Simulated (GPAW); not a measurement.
## A GW chain in GPAW: BaF2 (Frankdicksonite)

Wanted: ground state, empty states, screening and self-energy for BaF2 (Frankdicksonite).

Main program and level: GPAW 26.7.0; PBE and many-body steps on it, plane waves.

**1. The starting structure**

The structure is cubic, space group Fm-3m (No. 225). Conventional cell: a = 6.200 Å, b = 6.200 Å, c = 6.200 Å, α = 90.00°, β = 90.00°, γ = 90.00°. Nearest to Ba lie 8 F at 2.68 Å. F has 4 Ba at 2.68 Å nearest. Farther neighbours and most contacts between anions are not listed.

The cell and positions come from the Crystallography Open Database and are kept as given unless a step says otherwise. Spin-orbit coupling is left out unless a step names it.

**2. Ground state**

This step: GPAW 26.7.0; DFT, PBE, plane waves, PAW.

The ground-state density comes first.

run.py

```python
import json
import numpy as np
from gpaw.mpi import world
from ase import Atoms
from gpaw import GPAW, PW, FermiDirac

atoms = Atoms(['Ba', 'F', 'F'],
    cell=[[0.0000000000, 3.1000500000, 3.1000500000],
      [3.1000500000, 0.0000000000, 3.1000500000],
      [3.1000500000, 3.1000500000, 0.0000000000]],
    scaled_positions=[[0.0000000000, 0.0000000000, 0.0000000000],
      [0.2500000000, 0.2500000000, 0.2500000000],
      [0.7500000000, 0.7500000000, 0.7500000000]],
    pbc=(True, True, True))
calc = GPAW(mode=PW(600),
    xc='PBE',
    kpts={'size': (6, 6, 6), 'gamma': True},
    occupations=FermiDirac(0.001),
    nbands=-7,
    convergence={'density': 1e-6, 'bands': -3},
    maxiter=100,
    txt='gs.txt')
atoms.calc = calc
res = {'energy': atoms.get_potential_energy()}
kpts = calc.get_ibz_k_points()
res['kpts'] = kpts
res['eigenvalues'] = [calc.get_eigenvalues(kpt=k) for k in range(len(kpts))]
res['n_electrons'] = calc.get_number_of_electrons()
calc.write('gs.gpw')

if world.rank == 0:
    with open('result.json', 'w') as f:
        json.dump(res, f, default=lambda x: x.tolist())
```

On the command line:

```
$ mpirun -n 4 gpaw python run.py
```

Numbers of over 12 decimals in the logs are rounded to 6 here.

Output:

```text
__  _  _
 | _ |_)|_||  |
 |__||  | ||/\| - 26.7.0

Input parameters:
  mode=PW(ecut=600.0),
  convergence={'density': 1e-06, 'bands': -3},
  kpts=MonkhorstPack(size=(6, 6, 6), gamma=True),
  maxiter=100,
  nbands=-7,
  occupations=Occupations(name='fermi-dirac', width=0.001, fixmagmom=False),
  xc=XC(name='PBE')
  [... matrices ...]
Diagonalizing LCAO Hamiltonian
Converting LCAO to pw mode

                     F

            F

       Ba

Atoms  # Å, Bohr magnetons
|   | symbol |        x |        y |        z |    initial magnetic moments |
| 0 |     Ba | 0.000000 | 0.000000 | 0.000000 | ( 0.0000,  0.0000,  0.0000) |
| 1 |      F | 1.550025 | 1.550025 | 1.550025 | ( 0.0000,  0.0000,  0.0000) |
| 2 |      F | 4.650075 | 4.650075 | 4.650075 | ( 0.0000,  0.0000,  0.0000) |

Unit cell  # Å
| periodic |        x |        y |        z |  lengths |    angles |
|      yes | 0.000000 | 3.100050 | 3.100050 | 4.384133 | 60.000000 |
|      yes | 3.100050 | 0.000000 | 3.100050 | 4.384133 | 60.000000 |
|      yes | 3.100050 | 3.100050 | 0.000000 | 4.384133 | 60.000000 |

Number of symmetries: 48
Symmetry operations  # r_c * U_cc + t_c -> r_c
|    | kind |            matrix            |
|  0 |  σ   |  1, 0, 0,  1, 0,-1,  1,-1, 0 |
|  1 |  C2  |  1, 0, 0,  1,-1, 0,  1, 0,-1 |
|  2 |  E   |  1, 0, 0,  0, 1, 0,  0, 0, 1 |
|  3 |  σ   |  1, 0, 0,  0, 0, 1,  0, 1, 0 |
|  4 |  C4  |  1, 0,-1,  1, 0, 0,  1,-1, 0 |
|  5 |  S6  |  1, 0,-1,  1,-1, 0,  1, 0, 0 |
|  6 |  σ   |  1, 0,-1,  0, 1,-1,  0, 0,-1 |
|  7 |  C3  |  1, 0,-1,  0, 0,-1,  0, 1,-1 |
|  8 |  S6  |  1,-1, 0,  1, 0, 0,  1, 0,-1 |
|  9 |  C4  |  1,-1, 0,  1, 0,-1,  1, 0, 0 |
| 10 |  C3  |  1,-1, 0,  0,-1, 1,  0,-1, 0 |
| 11 |  σ   |  1,-1, 0,  0,-1, 0,  0,-1, 1 |
| 12 |  σ   |  0, 1, 0,  1, 0, 0,  0, 0, 1 |
| 13 |  C4  |  0, 1, 0,  0, 1,-1, -1, 1, 0 |
| 14 |  C3  |  0, 1, 0,  0, 0, 1,  1, 0, 0 |
| 15 |  S6  |  0, 1, 0, -1, 1, 0,  0, 1,-1 |
| 16 |  C2  |  0, 1,-1,  1, 0,-1,  0, 0,-1 |
| 17 |  σ   |  0, 1,-1,  0, 1, 0, -1, 1, 0 |
| 18 |  S4  |  0, 1,-1,  0, 0,-1,  1, 0,-1 |
| 19 |  C4  |  0, 1,-1, -1, 1, 0,  0, 1, 0 |
| 20 |  C3  |  0, 0, 1,  1, 0, 0,  0, 1, 0 |
| 21 |  σ   |  0, 0, 1,  0, 1, 0,  1, 0, 0 |
| 22 |  S6  |  0, 0, 1,  0,-1, 1, -1, 0, 1 |
| 23 |  C4  |  0, 0, 1, -1, 0, 1,  0,-1, 1 |
| 24 |  S4  |  0, 0,-1,  1, 0,-1,  0, 1,-1 |
| 25 |  C3  |  0, 0,-1,  0, 1,-1,  1, 0,-1 |
| 26 |  C2  |  0, 0,-1,  0,-1, 0, -1, 0, 0 |
| 27 |  S6  |  0, 0,-1, -1, 0, 0,  0,-1, 0 |
| 28 |  S4  |  0,-1, 1,  1,-1, 0,  0,-1, 0 |
| 29 |  C4  |  0,-1, 1,  0, 0, 1, -1, 0, 1 |
| 30 |  C2  |  0,-1, 1,  0,-1, 0,  1,-1, 0 |
| 31 |  σ   |  0,-1, 1, -1, 0, 1,  0, 0, 1 |
| 32 |  C3  |  0,-1, 0,  1,-1, 0,  0,-1, 1 |
| 33 |  S6  |  0,-1, 0,  0, 0,-1, -1, 0, 0 |
| 34 |  S4  |  0,-1, 0,  0,-1, 1,  1,-1, 0 |
| 35 |  C2  |  0,-1, 0, -1, 0, 0,  0, 0,-1 |
| 36 |  C2  | -1, 1, 0,  0, 1, 0,  0, 1,-1 |
| 37 |  S6  | -1, 1, 0,  0, 1,-1,  0, 1, 0 |
| 38 |  S4  | -1, 1, 0, -1, 0, 1, -1, 0, 0 |
| 39 |  C3  | -1, 1, 0, -1, 0, 0, -1, 0, 1 |
| 40 |  S6  | -1, 0, 1,  0, 0, 1,  0,-1, 1 |
| 41 |  C2  | -1, 0, 1,  0,-1, 1,  0, 0, 1 |
| 42 |  C3  | -1, 0, 1, -1, 1, 0, -1, 0, 0 |
| 43 |  S4  | -1, 0, 1, -1, 0, 0, -1, 1, 0 |
| 44 |  C2  | -1, 0, 0,  0, 0,-1,  0,-1, 0 |
| 45 |  i   | -1, 0, 0,  0,-1, 0,  0, 0,-1 |
| 46 |  σ   | -1, 0, 0, -1, 1, 0, -1, 0, 1 |
| 47 |  C2  | -1, 0, 0, -1, 0, 1, -1, 1, 0 |

BZ-sampling:
  Number of BZ points: 216
  Number of IBZ points: 16

  Monkhorst-Pack size: [6, 6, 6]
  Monkhorst-Pack shift: [0.083333, 0.083333, 0.083333]

K-points  # in reciprocal-cell coordinates
|     |                                coordinates |     weight |
|   0 | (  0.00000000,   0.00000000,   0.00000000) | 0.00462963 |
|   1 | (  0.16666667,   0.16666667,   0.00000000) | 0.02777778 |
|   2 | (  0.16666667,   0.16666667,   0.16666667) | 0.03703704 |
|   3 | (  0.33333333,   0.16666667,   0.16666667) | 0.05555556 |
|   4 | (  0.33333333,   0.33333333,  -0.33333333) | 0.05555556 |
|   5 | (  0.33333333,   0.33333333,   0.00000000) | 0.02777778 |
|   6 | (  0.33333333,   0.33333333,   0.16666667) | 0.11111111 |
|   7 | (  0.33333333,   0.33333333,   0.33333333) | 0.03703704 |
|   8 | (  0.50000000,   0.33333333,  -0.33333333) | 0.11111111 |
|   9 | (  0.50000000,   0.33333333,  -0.16666667) | 0.05555556 |
| ... |                                            |            |
|  15 | (  0.50000000,   0.50000000,   0.50000000) | 0.01851852 |

Plane wave coefficients: 2012
Cutoff: 600.0 eV

Spin-components: 1 (collinear spins)
Bands:           19
Projectors:      16
Spin-degeneracy: 2
Datatype:        complex128

  Storage: CPU
  Wave functions: 9_674_496 bytes (2_418_624 per core)
  Projectors: 11_711_232 bytes (2_927_808 per core)
  [... matrices ...]
Parallelization:
  kpt:    4
  domain: 1
  band:   1

Density:
  Valence electrons: 24.0
  Components: 1
  Grid points: [25 25 25]
  Charge: 0.0  # |e|

Potential:
  Grid points: [25 25 25]

species:
  Ba:
    name:    Barium
    Z:       56.0
    valence: 10
    core:    46
    charge:  0.0  # [|e|]
    compensation charges:
      type: gauss
      rc: 0.37  # [Å]
      lmax: 2
    cutoffs:
      filter: 2.06  # [Å]
      core: 2.33  # [Å]
    projectors
    | kind |    occ | energy [eV] | rcut [Å] |
    |   5s |  2.000 |     -33.644 |    1.164 |
    |   6s |  2.000 |      -3.229 |    1.164 |
    |   5p |  6.000 |     -18.744 |    1.164 |
    |    p |        |       0.000 |    1.164 |
    |    d |        |       0.000 |    1.164 |
    |    d |        |      27.211 |    1.164 |

    Using partial waves for Ba as LCAO basis

  F:
    name:    Fluorine
    Z:       9.0
    valence: 7
    core:    2
    charge:  0.0  # [|e|]
    compensation charges:
      type: gauss
      rc: 0.20  # [Å]
      lmax: 2
    cutoffs:
      filter: 1.14  # [Å]
      core: 0.74  # [Å]
    projectors
    | kind |    occ | energy [eV] | rcut [Å] |
    |   2s |  2.000 |     -29.898 |    0.635 |
    |   2p |  5.000 |     -11.110 |    0.635 |
    |    s |        |      -2.687 |    0.635 |
    |    p |        |      16.102 |    0.635 |
    |    d |        |       0.000 |    0.635 |

    Using partial waves for F as LCAO basis

Reference energy: -226706.004082  # eV

eigensolver:
  PPCG
  Converge bands: -3
  niter=2

density mixing:
  MSR1-Mixer
  Pratt-step length: 0.05
  Maximum mixing coefficient: 0.75
  Old densities: 10
  SVD Regularization: 0.005
  Good broyden scale: 1.0
  Trust region scale: 1.0
  Backstep threshold: 4.0
  History deletion threshold: 6.0
  Fourier metric: weight=20.0, sigma=0.015

occupation numbers:
  Fermi-Dirac:
    width: 0.0010  # eV

poisson solver:
  ecut: 4800.0  # eV

xc functional:
  name: PBE with 2 nearest neighbor stencil

Initialization done in: 2.034 s

convergence criteria:
- Maximum integral of absolute [dens]ity change: 1e-06 electrons / valence electron
- Maximum [total energy] change in last 3 cyles: 0.0005 eV / valence electron
- Maximum integral of absolute [eigenst]ate change: 4e-08 eV^2 / valence electron
maximum number of iterations: 100

SCF iterations
|iter     |     time |      energy | eigst |  dens |
|iter:   1|  |  -17.828784 | +1.96 |       |
|iter:   2|  |  -17.586525 | +0.49 | -1.11 |
|iter:   3|  |  -16.920209 | -0.05 | -1.16 |
|iter:   4|  |  -16.939365 | -1.50 | -1.53 |
|iter:   5|  |  -16.960306 | -2.26 | -1.79 |
|iter:   6|  |  -16.960569 | -3.89 | -2.74 |
|iter:   7|  |  -16.960624c| -4.92 | -3.14 |
|iter:   8|  |  -16.960624c| -5.93 | -3.89 |
|iter:   9|  |  -16.960625c| -7.16 | -4.81 |
|iter:  10|  |  -16.960625c| -8.13c| -5.31 |
|iter:  11|  |  -16.960625c| -8.66c| -6.63c|

Converged in 11 steps
SCF loop duration: 5.888 s (0.535 s/step)
Energy contributions relative to reference atoms: (reference = -226706.004082)
  [... matrices ...]
Energy contributions:
  Kinetic:          22.597416
  Coulomb:         -21.498179
  Zero:              0.382235
  External:          0.000000
  Xc:              -18.442096
  Entropy:          -0.000000
  Spinorbit:         0.000000
  ----------------------------
  Free energy:     -16.960625
  Extrapolated:    -16.960625

dipole moment: (-37.506738, -37.506738, -37.506738)  # |e|*Ang

Fermi level: 4.035
Eigenvalues  # (at kpt = [0.000, 0.000, 0.000])
| band index |      eig [eV] | occ [0-2] |
|          0 |       -21.200 |     2.000 |
|        ... |               |           |
|          4 |        -6.062 |     2.000 |
|          5 |        -6.062 |     2.000 |
|          6 |         0.356 |     2.000 |
|          7 |         0.356 |     2.000 |
|          8 |         0.356 |     2.000 |
|          9 |         1.764 |     2.000 |
|         10 |         1.765 |     2.000 |
|         11 |         1.765 |     2.000 |
|         12 |         8.630 |     0.000 |
|         13 |        11.054 |     0.000 |
|         14 |        11.054 |     0.000 |
|         15 |        13.264 |     0.000 |
|         16 |        13.264 |     0.000 |
|         17 |        13.264 |     0.000 |
|         18 |        17.177 |     0.000 |

Gap: 6.797 eV
Transition (v -> c):
  (s=0, k=3, n=11, [0.33, 0.17, 0.17]) -> (s=0, k=0, n=12, [0.00, 0.00, 0.00])
Direct/indirect transitions are different
Direct gap: 6.865 eV
Transition at: (s=0, k=0, n=11, [0.00, 0.00, 0.00])
# Writing to gs.gpw (mode='')
  [... matrices ...]
```

Elapsed: 11 s, on 4 MPI ranks of Arm Neoverse N1, shared host; peak memory 0.66 GiB.

This step gave:

```yaml
total_energy: -16.96 eV
gap: 6.797 eV
k_of_the_valence_top: 0.3333, 0.1667, 0.1667
k_of_the_conduction_bottom: 0, 0, 0
least_direct_gap: 6.865 eV
```

The gap is indirect, with the least direct gap 0.07 eV higher.

**3. Bands along the symmetry lines**

The cheap functional maps the bands first; the places of the edges decide which points the dearer methods must see.

run.py

```python
import json
import numpy as np
from gpaw.mpi import world
from gpaw import GPAW

path = [[0.000000, 0.000000, 0.000000],
    [0.062500, 0.000000, 0.062500],
    [0.125000, 0.000000, 0.125000],
    [0.187500, 0.000000, 0.187500],
    [0.250000, 0.000000, 0.250000],
    [0.312500, 0.000000, 0.312500],
    [0.375000, 0.000000, 0.375000],
    [0.437500, 0.000000, 0.437500],
    [0.500000, 0.000000, 0.500000],
    [0.515625, 0.031250, 0.515625],
    [0.531250, 0.062500, 0.531250],
    [0.546875, 0.093750, 0.546875],
    [0.562500, 0.125000, 0.562500],
    [0.578125, 0.156250, 0.578125],
    [0.593750, 0.187500, 0.593750],
    [0.609375, 0.218750, 0.609375],
    [0.625000, 0.250000, 0.625000],
    [0.375000, 0.375000, 0.750000],
    [0.328125, 0.328125, 0.656250],
    [0.281250, 0.281250, 0.562500],
    [0.234375, 0.234375, 0.468750],
    [0.187500, 0.187500, 0.375000],
    [0.140625, 0.140625, 0.281250],
    [0.093750, 0.093750, 0.187500],
    [0.046875, 0.046875, 0.093750],
    [0.000000, 0.000000, 0.000000],
    [0.062500, 0.062500, 0.062500],
    [0.125000, 0.125000, 0.125000],
    [0.187500, 0.187500, 0.187500],
    [0.250000, 0.250000, 0.250000],
    [0.312500, 0.312500, 0.312500],
    [0.375000, 0.375000, 0.375000],
    [0.437500, 0.437500, 0.437500],
    [0.500000, 0.500000, 0.500000],
    [0.500000, 0.468750, 0.531250],
    [0.500000, 0.437500, 0.562500],
    [0.500000, 0.406250, 0.593750],
    [0.500000, 0.375000, 0.625000],
    [0.500000, 0.343750, 0.656250],
    [0.500000, 0.312500, 0.687500],
    [0.500000, 0.281250, 0.718750],
    [0.500000, 0.250000, 0.750000],
    [0.500000, 0.218750, 0.718750],
    [0.500000, 0.187500, 0.687500],
    [0.500000, 0.156250, 0.656250],
    [0.500000, 0.125000, 0.625000],
    [0.500000, 0.093750, 0.593750],
    [0.500000, 0.062500, 0.562500],
    [0.500000, 0.031250, 0.531250],
    [0.500000, 0.000000, 0.500000]]
calc = GPAW('gs.gpw').fixed_density(kpts=path,
    symmetry='off',
    nbands=22,
    convergence={'bands': 18},
    txt='bands.txt')
res = {}
kpts = calc.get_ibz_k_points()
res['kpts'] = kpts
res['eigenvalues'] = [calc.get_eigenvalues(kpt=k) for k in range(len(kpts))]
res['n_electrons'] = calc.get_number_of_electrons()

if world.rank == 0:
    with open('result.json', 'w') as f:
        json.dump(res, f, default=lambda x: x.tolist())
```

On the command line:

```
$ mpirun -n 4 gpaw python run.py
```

Output:

```text
Diagonalizing LCAO Hamiltonian
Converting LCAO to pw mode
convergence criteria:
- Maximum integral of absolute [eigenst]ate change: 4e-08 eV^2 / valence electron
maximum number of iterations: 100

SCF iterations
|iter     |     time |      energy | eigst |  dens |
|iter:   1|  |             | +2.33 |       |
|iter:   2|  |             | +1.20 |       |
|iter:   3|  |             | +0.03 |       |
[...]
|iter:   7|  |             | -5.55 |       |
|iter:   8|  |             | -6.82 |       |
|iter:   9|  |             | -7.70c|       |
SCF steps: 9
  __  _  _
 | _ |_)|_||  |
 |__||  | ||/\| - 26.7.0

Input parameters:
  mode=PW(ecut=600.0),
  convergence={'bands': 18},
  gpts=array([25, 25, 25]),
  kpts=KPoints(kpts=array([[0.      , 0.      , 0.      ],
         [0.0625  , 0.      , 0.0625  ],
         [0.125   , 0.      , 0.125   ],
         [0.1875  , 0.      , 0.1875  ],
[...]
[0.515625, 0.03125 , 0.515625],
[...]
[0.546875, 0.09375 , 0.546875],
[...]
[0.578125, 0.15625 , 0.578125],
[...]
[0.609375, 0.21875 , 0.609375],
[...]
[0.328125, 0.328125, 0.65625 ],
[...]
[0.234375, 0.234375, 0.46875 ],
[...]
[0.140625, 0.140625, 0.28125 ],
[...]
[0.046875, 0.046875, 0.09375 ],
[...]
[0.5     , 0.0625  , 0.5625  ],
         [0.5     , 0.03125 , 0.53125 ],
         [0.5     , 0.      , 0.5     ]])),
  maxiter=100,
  nbands=22,
  occupations=Occupations(name='fermi-dirac', width=0.001, fixmagmom=False),
  parallel={},
  symmetry=Symmetry(point_group=False, time_reversal=False),
  xc=XC(name='PBE')
```

Elapsed: 18 s, on 4 MPI ranks; peak memory 0.74 GiB.

Numbers from this step:

| Property | Result |
| --- | --- |
| gap | 6.779 eV |
| k of the valence top | 0.2344, 0.2344, 0.4688 |
| k of the conduction bottom | 0, 0, 0 |
| least direct gap | 6.865 eV |

The gap is 6.779 eV, −0.018 eV from the run before at this level.

Electronic bands along the path, in eV, zero at the top of the highest filled band:

```
    point  band 9  band 10  band 11  band 12  band 13  band 14  band 15  band 16
        Γ   -1.49    -0.09    -0.09    -0.09     6.78     9.20     9.20    11.41
  halfway   -0.87    -0.87    -0.04    -0.04     7.87     9.22     9.82    10.24
        X   -0.36    -0.33    -0.33    -0.14     7.27     9.02    10.69    11.97
  halfway   -0.40    -0.34    -0.30    -0.15     7.34     9.12    10.44    11.36
        U   -0.54    -0.35    -0.20    -0.18     7.55     9.38     9.94    10.68
jump to K   -0.54    -0.35    -0.20    -0.18     7.55     9.38     9.94    10.68
  halfway   -0.79    -0.62    -0.27    -0.01     8.19     9.06     9.37    10.52
        Γ   -1.49    -0.09    -0.09    -0.09     6.78     9.20     9.20    11.41
  halfway   -0.94    -0.42    -0.15    -0.15     7.94     9.18     9.18    10.80
        L   -0.66    -0.36    -0.17    -0.17     9.12     9.20     9.20     9.77
  halfway   -0.81    -0.31    -0.24    -0.10     8.03     9.46     9.55    10.29
        W   -0.36    -0.36    -0.31    -0.19     7.57     9.81     9.89     9.89
  halfway   -0.36    -0.34    -0.34    -0.16     7.40     9.24    10.25    10.94
        X   -0.36    -0.33    -0.33    -0.14     7.27     9.02    10.69    11.97
```

**4. Empty states on the mesh, 4×4×4 mesh, 258 bands**

The sums over transitions need many empty states on a uniform mesh; this step solves for them.

run.py

```python
import json
import numpy as np
from gpaw.mpi import world
from gpaw import GPAW

calc = GPAW('gs.gpw').fixed_density(kpts={'size': (4, 4, 4), 'gamma': True},
    parallel={'domain': 1, 'band': 1},
    txt='nscf.txt')
calc.diagonalize_full_hamiltonian(nbands=258)
calc.write('full.gpw', mode='all')
res = {}
kpts = calc.get_ibz_k_points()
res['kpts'] = kpts
res['eigenvalues'] = [calc.get_eigenvalues(kpt=k) for k in range(len(kpts))]
res['n_electrons'] = calc.get_number_of_electrons()

if world.rank == 0:
    with open('result.json', 'w') as f:
        json.dump(res, f, default=lambda x: x.tolist())
```

On the command line:

```
$ mpirun -n 4 gpaw python run.py
```

Output:

```text
Diagonalizing LCAO Hamiltonian
Converting LCAO to pw mode
convergence criteria:
- Maximum integral of absolute [eigenst]ate change: 4e-08 eV^2 / valence electron
maximum number of iterations: 100

SCF iterations
|iter     |     time |      energy | eigst |  dens |
|iter:   1|  |             | +2.12 |       |
|iter:   2|  |             | +0.83 |       |
|iter:   3|  |             | +0.07 |       |
[...]
|iter:   9|  |             | -6.14 |       |
|iter:  10|  |             | -7.05 |       |
|iter:  11|  |             | -7.98c|       |
SCF steps: 11
  __  _  _
 | _ |_)|_||  |
 |__||  | ||/\| - 26.7.0

Input parameters:
  mode=PW(ecut=600.0),
  convergence={'density': 1e-06, 'bands': -3},
  gpts=array([25, 25, 25]),
  kpts=MonkhorstPack(size=(4, 4, 4), gamma=True),
  maxiter=100,
  nbands=19,
  occupations=Occupations(name='fermi-dirac', width=0.001, fixmagmom=False),
  parallel={'domain': 1, 'band': 1},
  xc=XC(name='PBE')
Matrix size: 1996x1996
# Writing to full.gpw (mode='all')
  [... matrices ...]

timing:  # [seconds]
  Total: 27.561  # ━━━━━━━━━━━━━━━━━━━━━━━━━━━━━━━━━━━━━━━━━━━━━━━━━━━━━━━━━━
```

The job ended after 35 s (4 MPI ranks; peak memory 1.9 GiB; 2.3 min of CPU time).

This step gave:

* gap: 6.783 eV
* k of the valence top: 0.5, 0.25, 0.25
* k of the conduction bottom: 0, 0, 0
* least direct gap: 6.865 eV
* k points computed: 8
* lowest point of the top converged band, above the valence top: 137.9074 eV

On this mesh the gap is 6.783 eV.

(Part 1 of 2 ends here.)

[Paths, hosts, dates, memory and timing lines, banners, echoed tables and standing remarks are left out of the program output.]

[Logs are printed without paths, hosts, clocks, repeated set-up lines and the standing remarks that a program may print on its own settings, such as how far it seeks lower states.]

[Runs of the session that timed out or met a known fault of the program may be left out.]

[Hosts, paths, dates, database ids (printed as entryN), source tags and the programs' standing remarks are cut or masked in the printed files.]
